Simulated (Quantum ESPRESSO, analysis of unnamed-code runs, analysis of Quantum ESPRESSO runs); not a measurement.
# Reproducing a measured charge-transition level: Ti on the Ga site in GaAs (Quantum ESPRESSO), part 4 of 4

Aim: the charge-transition level of the Ti on the Ga site in GaAs, to be set beside the measurement. Set-up: PBE, JTH 2.0 PBE, 32-site cell, PBE lattice, k: the single point 1/4 1/4 1/4 then 2x2x2 shifted, dielectric constants 10.9 and 12.9 (handbook). The model is a cell of 32 host atoms with 1 Ga taken out and 1 Ti put in. The level is the Fermi energy at which two charge states have equal formation energy, after a correction for the images of the charge. Other potentials or another program check that the number doesn't hang on one set of files.

Quantum ESPRESSO 7.5; PBE, JTH 2.0 PBE, 32-site cell, PBE lattice, k: the single point 1/4 1/4 1/4 then 2x2x2 shifted, dielectric constants 10.9 and 12.9 (handbook).

So far: The structure; Relaxation, charge +1; Single point, charge +1; Relaxation, charge 0.

### Step 5. Single point, charge 0

This step: Quantum ESPRESSO plane-wave DFT, PBE, JTH 2.0 PBE potentials; single point of a defect supercell.

Contents of pw.in:

```
&CONTROL
  calculation = 'scf'
  prefix = 'pwscf'
  outdir = './tmp'
  pseudo_dir = './pseudo'
  tprnfor = .true.
  disk_io = 'low'
/
&SYSTEM
  ibrav = 0
  nat = 32
  ntyp = 3
  ecutwfc = 36
  ecutrho = 216
  nbnd = 228
  occupations = 'smearing'
  smearing = 'fd'
  degauss = 0.00073499
  nspin = 2
  starting_magnetization(1) = 0.0385
  starting_magnetization(2) = 0.0417
  starting_magnetization(3) = 0.0333
  tot_magnetization = 1
  nosym = .true.
/
&ELECTRONS
  conv_thr = 3d-08
  electron_maxstep = 100
  mixing_beta = 0.3
/
ATOMIC_SPECIES
Ga    69.7230 Ga.GGA_PBE-JTH.UPF
Ti    47.8670 Ti.GGA_PBE-JTH.UPF
As    74.9216 As.GGA_PBE-JTH.UPF
CELL_PARAMETERS angstrom
  -5.7429834146    5.7429834146   -5.7429834146
   5.7429834146    5.7429834146    5.7429834146
   5.7429834146   -5.7429834146   -5.7429834146
ATOMIC_POSITIONS crystal
Ga    -0.0005778191   -0.0023105768   -0.0009901297
Ga    -0.0007166233    0.2496363986    0.7469475267
[... 3 atom lines left out ...]
Ga     0.2494928414    0.2488278933    0.4997762778
Ti     0.2495141243    0.4998888198    0.2496732513
Ga     0.2491660533    0.7503547381   -0.0010961243
[... 1 atom line left out ...]
Ga     0.4998265115    0.2479591404    0.2495523819
Ga     0.4996018295    0.5000539005   -0.0026030115
Ga     0.5015334611    0.7521114816    0.7520242534
[... 1 atom line left out ...]
Ga     0.7485286880    0.2496277884   -0.0006017148
[... 1 atom line left out ...]
Ga     0.7510244368    0.7512859553    0.5006973288
[... 2 atom lines left out ...]
As    -0.0019931369    0.5012212049    0.2506696313
[... 2 atom lines left out ...]
As     0.2495357627    0.2472767629    0.2486103921
As     0.2492842414    0.4989075641   -0.0030159787
[... 4 atom lines left out ...]
As     0.5012015110    0.7525973721    0.5022241781
[... 3 atom lines left out ...]
As     0.7480054565    0.7509519131    0.2494235554
K_POINTS automatic
2 2 2 1 1 1
```

Contents of pp_potential.in:

```
&INPUTPP
  prefix = 'pwscf'
  outdir = './tmp'
  filplot = 'potential.dat'
  plot_num = 11
/
&PLOT
  nfile = 1
  filepp(1) = 'potential.dat'
  iflag = 3
  output_format = 6
  fileout = 'potential.cube'
/
```

Started as:

```sh
$ OMP_NUM_THREADS=1 mpirun -n 4 pw.x -nk 2 -in pw.in > pw.out
$ OMP_NUM_THREADS=1 mpirun -n 4 pp.x -in pp_potential.in > pp_potential.out
```

Log:

```text
[banner, memory and clock lines left out]
          URL

     file Ga.GGA_PBE-JTH.UPF: wavefunction(s)  0S 4P 0P 3D 0D renormalized
     file Ti.GGA_PBE-JTH.UPF: wavefunction(s)  4S 3P 0P 3D 0D renormalized
     file As.GGA_PBE-JTH.UPF: wavefunction(s)  4S 0S 0P 3D 0D renormalized

     bravais-lattice index     =            0
     lattice parameter (alat)  =      18.7974  a.u.
     unit-cell volume          =    5112.9233 (a.u.)^3
     number of atoms/cell      =           32
     number of atomic types    =            3
     number of electrons       =       447.00 (up: 224.00, down: 223.00)
     number of Kohn-Sham states=          228
     kinetic-energy cutoff     =      36.0000  Ry
     charge density cutoff     =     216.0000  Ry
     scf convergence threshold =      3.0E-08
     mixing beta               =       0.3000
     number of iterations used =            8  plain     mixing
     Exchange-correlation= SLA PW PBX PBC
                           (   1   4   3   4   0   0   0)

     celldm(1)=  18.797369  celldm(2)=   0.000000  celldm(3)=   0.000000
     celldm(4)=   0.000000  celldm(5)=   0.000000  celldm(6)=   0.000000

     crystal axes: (cart. coord. in units of alat)
               a(1) = (  -0.577350   0.577350  -0.577350 )
               a(2) = (   0.577350   0.577350   0.577350 )
               a(3) = (   0.577350  -0.577350  -0.577350 )

     reciprocal axes: (cart. coord. in units 2 pi/alat)
               b(1) = (  0.000000  0.866025 -0.866025 )
               b(2) = (  0.866025  0.866025 -0.000000 )
               b(3) = (  0.866025  0.000000 -0.866025 )

     PseudoPot. # 1 for Ga read from file:
     Ga.GGA_PBE-JTH.UPF
     Pseudo is Projector augmented-wave + core cor, Zval = 13.0
     Generated using ATOMPAW code
     Shape of augmentation charge: BESSEL
     Using radial grid of 1052 points,  6 beta functions with:
                l(1) =   0
                l(2) =   0
                l(3) =   1
                l(4) =   1
                l(5) =   2
                l(6) =   2
     Q(r) pseudized with 0 coefficients

     PseudoPot. # 2 for Ti read from file:
     Ti.GGA_PBE-JTH.UPF
     Pseudo is Projector augmented-wave + core cor, Zval = 12.0
     Generated using ATOMPAW code
     Shape of augmentation charge: BESSEL
     Using radial grid of 1024 points,  6 beta functions with:
                l(1) =   0
                l(2) =   0
                l(3) =   1
                l(4) =   1
[...]
Q(r) pseudized with 0 coefficients

     PseudoPot. # 3 for As read from file:
     As.GGA_PBE-JTH.UPF
     Pseudo is Projector augmented-wave + core cor, Zval = 15.0
     Generated using ATOMPAW code
     Shape of augmentation charge: BESSEL
     Using radial grid of 1057 points,  6 beta functions with:
[...]
l(2) =   0
                l(3) =   1
                l(4) =   1
                l(5) =   2
                l(6) =   2
     Q(r) pseudized with 0 coefficients

     atomic species   valence    mass     pseudopotential
     Ga               13.00    69.72300     Ga( 1.00)
     Ti               12.00    47.86700     Ti( 1.00)
     As               15.00    74.92160     As( 1.00)

     Starting magnetic structure
     atomic species   magnetization
     Ga              0.038
     Ti              0.042
     As              0.033

     No symmetry found

   Cartesian axes

     site n.     atom                  positions (alat units)
         1        Ga     tau(   1) = (  -0.0015721  -0.0010960  -0.0004288  )
         2        Ga     tau(   2) = (   0.5757917  -0.2875365  -0.2867090  )
         3        Ga     tau(   3) = (   0.5786733  -0.0015614   0.0014731  )
         4        Ga     tau(   4) = (   0.5791192   0.2876050   0.2907753  )
         5        Ga     tau(   5) = (   0.2887914  -0.2886564  -0.5775496  )
         6        Ga     tau(   6) = (   0.2881621  -0.0008404  -0.2889299  )
         7        Ti     tau(   7) = (   0.2887028   0.2885191   0.0004050  )
         8        Ga     tau(   8) = (   0.2887286   0.5777064   0.2899943  )
         9        Ga     tau(   9) = (   0.0016980   0.0011966  -0.5780238  )
        10        Ga     tau(  10) = (  -0.0013366   0.2876551  -0.2894948  )
        11        Ga     tau(  11) = (  -0.0012418   0.5786544   0.0017639  )
        12        Ga     tau(  12) = (   0.5788527   0.2896108  -0.2895101  )
        13        Ga     tau(  13) = (  -0.2884569   0.2884068  -0.5764428  )
        14        Ga     tau(  14) = (  -0.2883880   0.5766333  -0.2876932  )
        15        Ga     tau(  15) = (   0.2886407   0.2886045  -0.5765329  )
        16        Ga     tau(  16) = (   0.2892287   0.5782816  -0.2889267  )
        17        As     tau(  17) = (   0.4326846  -0.4323998  -0.4329369  )
        18        As     tau(  18) = (   0.4316304  -0.1442660  -0.1425736  )
        19        As     tau(  19) = (   0.4352551   0.1435053   0.1458068  )
        20        As     tau(  20) = (   0.4320837   0.4316224   0.4336638  )
        21        As     tau(  21) = (   0.1448149  -0.1449445  -0.4329851  )
        22        As     tau(  22) = (   0.1422310   0.1432996  -0.1448395  )
        23        As     tau(  23) = (   0.1423788   0.4337100   0.1458614  )
[...]
estimated scf accuracy    <       0.00000046 Ry

     total magnetization       =     1.00 Bohr mag/cell
     absolute magnetization    =     1.21 Bohr mag/cell

     iteration # 17     ecut=    36.00 Ry     beta= 0.30
     Davidson diagonalization with overlap
     ethr =  1.04E-10,  avg # of iterations =  6.8

     total energy              =  -10061.77841681 Ry
     estimated scf accuracy    <       0.00000011 Ry

     total magnetization       =     1.00 Bohr mag/cell
     absolute magnetization    =     1.21 Bohr mag/cell

     iteration # 18     ecut=    36.00 Ry     beta= 0.30
     Davidson diagonalization with overlap
     ethr =  2.53E-11,  avg # of iterations =  6.9

     total energy              =  -10061.77841709 Ry
     estimated scf accuracy    <       0.00000004 Ry

     total magnetization       =     1.00 Bohr mag/cell
     absolute magnetization    =     1.21 Bohr mag/cell

     iteration # 19     ecut=    36.00 Ry     beta= 0.30
     Davidson diagonalization with overlap
     ethr =  8.33E-12,  avg # of iterations =  6.5

     Magnetic moment per site  (integrated on atomic sphere of radius R)
     atom   1 (R=0.103)  charge= 11.0681  magn=  0.0042
     atom   2 (R=0.103)  charge= 11.0671  magn=  0.0043
     atom   3 (R=0.103)  charge= 11.0672  magn=  0.0042
     atom   4 (R=0.103)  charge= 11.0665  magn=  0.0042
     atom   5 (R=0.103)  charge= 11.0725  magn=  0.0001
     atom   6 (R=0.103)  charge= 11.0659  magn=  0.0021
     atom   7 (R=0.104)  charge=  9.8486  magn=  0.6952
     atom   8 (R=0.103)  charge= 11.0654  magn=  0.0021
     atom   9 (R=0.103)  charge= 11.0676  magn=  0.0042
     atom  10 (R=0.103)  charge= 11.0674  magn=  0.0042
[...]
atom  28 (R=0.103)  charge= 12.7620  magn= -0.0132
     atom  29 (R=0.103)  charge= 12.7296  magn=  0.0005
     atom  30 (R=0.103)  charge= 12.7296  magn=  0.0005
     atom  31 (R=0.103)  charge= 12.7302  magn=  0.0005
     atom  32 (R=0.103)  charge= 12.7298  magn=  0.0005

     End of self-consistent calculation

 ------ SPIN UP ------------

          k = 0.4330 0.4330-0.4330 ( 18720 PWs)   bands (ev):

   -49.0956 -27.1030 -27.1024 -27.1023 -27.1020 -27.1019 -27.1017 -27.1015
   -27.1013 -27.1010 -27.1003 -27.1001 -27.0999 -27.0998 -27.0997 -27.0996
   -27.0994 -27.0993 -27.0991 -27.0990 -27.0989 -27.0988 -27.0987 -27.0985
   -27.0982 -27.0972 -27.0967 -27.0957 -27.0951 -27.0946 -27.0940 -27.0935
   -27.0933 -27.0932 -27.0930 -27.0928 -27.0924 -27.0923 -27.0923 -27.0922
   -27.0922 -27.0921 -27.0920 -27.0919 -27.0919 -27.0917 -27.0916 -27.0916
   -27.0915 -27.0914 -27.0913 -27.0911 -27.0910 -27.0867 -27.0866 -27.0863
   -27.0862 -27.0855 -27.0852 -27.0848 -27.0843 -26.8958 -26.8956 -26.8948
   -26.8947 -26.8945 -26.8944 -26.8930 -26.8928 -26.8427 -26.8416 -26.8412
   -26.8383 -26.8378 -26.8377 -26.8367 -26.8363 -26.8348 -26.8345 -26.8344
[...]
8.5452   9.3155   9.3206   9.3217

          k = 0.0000 0.4330 0.0000 ( 18641 PWs)   bands (ev):

[...]
8.6945   9.0914   9.4152   9.4532

          k = 0.0000 0.0000-0.4330 ( 18641 PWs)   bands (ev):

[...]
8.6940   9.0917   9.4151   9.4529

          k =-0.4330 0.0000 0.0000 ( 18641 PWs)   bands (ev):

[...]
8.6586   9.1336   9.4084   9.4092

 ------ SPIN DOWN ----------

          k = 0.4330 0.4330-0.4330 ( 18720 PWs)   bands (ev):

[...]
9.2844   9.3387   9.3498   9.3508

          k = 0.0000 0.4330 0.0000 ( 18641 PWs)   bands (ev):

[...]
9.3125   9.4369   9.6178   9.6268

          k = 0.0000 0.0000-0.4330 ( 18641 PWs)   bands (ev):

[...]
9.3119   9.4390   9.6178   9.6267

          k =-0.4330 0.0000 0.0000 ( 18641 PWs)   bands (ev):

[...]
2.1912   2.8958   3.3927   3.3929   3.3958   4.4027   4.4090   4.5081
     4.5087   4.7251   5.0318   5.1879   5.2011   5.2016   5.7002   5.7028
     5.7035   5.7327   5.7363   5.7371   5.7696   5.7877   5.7889   5.8274
     5.8510   6.0510   6.0513   6.0816   6.4991   6.7423   6.7440   6.7787
     6.7798   6.8528   6.9096   6.9375   6.9383   7.3356   7.3362   9.1173
     9.3139   9.5511   9.6121   9.6131

     the spin up/dw Fermi energies are     8.5453    7.8855 ev

!    total energy              =  -10061.77841716 Ry
     total all-electron energy =    -10061.778417 Ry
     estimated scf accuracy    <       0.00000001 Ry
     smearing contrib. (-TS)   =      -0.00031696 Ry
     internal energy E=F+TS    =  -10061.77810020 Ry

     The total energy is F=E-TS. E is the sum of the following terms:
     one-electron contribution =   -4679.82168006 Ry
     hartree contribution      =    1988.61296516 Ry
     xc contribution           =    -637.41566639 Ry
     ewald contribution        =   -3110.81015087 Ry
     one-center paw contrib.   =   -3622.34356804 Ry

     total magnetization       =     1.00 Bohr mag/cell
     absolute magnetization    =     1.21 Bohr mag/cell

     convergence has been achieved in  19 iterations

     Forces acting on atoms (cartesian axes, Ry/au):

     atom    1 type  1   force =    -0.00054395   -0.00057565    0.00138065
     atom    2 type  1   force =    -0.00070640   -0.00150964    0.00027564
     atom    3 type  1   force =     0.00096446    0.00000163   -0.00121179
     atom    4 type  1   force =     0.00073366    0.00117416    0.00009065
     atom    5 type  1   force =    -0.00006535   -0.00004775    0.00039123
     atom    6 type  1   force =    -0.00019497   -0.00008042    0.00002785
     atom    7 type  2   force =     0.00015521    0.00011577    0.00012674
     atom    8 type  1   force =    -0.00073242    0.00005047   -0.00019002
     atom    9 type  1   force =     0.00077769    0.00017963    0.00155325
     atom   10 type  1   force =    -0.00081075    0.00136196   -0.00033991
[...]
atom   28 type  3   force =    -0.00004730    0.00129847   -0.00143118
     atom   29 type  3   force =    -0.00157478    0.00131458    0.00100112
     atom   30 type  3   force =    -0.00172373   -0.00070517   -0.00129570
     atom   31 type  3   force =    -0.00175886    0.00083232    0.00105094
     atom   32 type  3   force =    -0.00171557   -0.00128368   -0.00101718

     Total force =     0.009308     Total SCF correction =     0.000274
```

Numbers from this step:

```yaml
total_moment: 1.0000 μB
integral_of_the_absolute_spin_density: 1.214 μB
```

### Step 6. Charge-transition levels

Analysis of the runs above: levels from Quantum ESPRESSO plane-wave DFT, PBE, JTH 2.0 PBE potentials energies with an image-charge correction aligned at atomic sites (own code after Kumagai and Oba).

It gives:

- gap: 0.1653 eV

### Step 7. Outcome

```
static dielectric constant used                   : 12.9
band gap of the host                              : 0.17 eV
(plus 1/0) level below the conduction-band bottom : -0.18 eV
```

What this shows: (+1/0) level below the conduction-band bottom: computed -0.18 eV, measured 0.9 eV; 1.08 eV shallower than the measurement. The computed level lies at or beyond a band edge, so this set-up gives no level clear of the bands. The level is counted in a gap of 0.17 eV, and the correction is screened by a dielectric constant of 12.9 from a handbook. Levels hang on the band edges, which semilocal functionals place too close together. The total moment is locked at the high-spin value, which doesn't force the spin onto the d shell; spin-orbit coupling, which lowers the gap of these hosts' heavier members, is left out. Limits: the total moment of each charge state is locked at an assumed value.

[Logs are printed without paths, hosts, clocks, repeated set-up lines and the standing remarks that a program may print on its own settings, such as how far it seeks lower states.]

[Hosts, paths, dates, database ids (printed as entryN), source tags and the programs' standing remarks are cut or masked in the printed files.]

[For some hosts the program warned that the k-mesh of the response run may be too coarse for force constants and the static dielectric constant; such warnings are not shown here.]
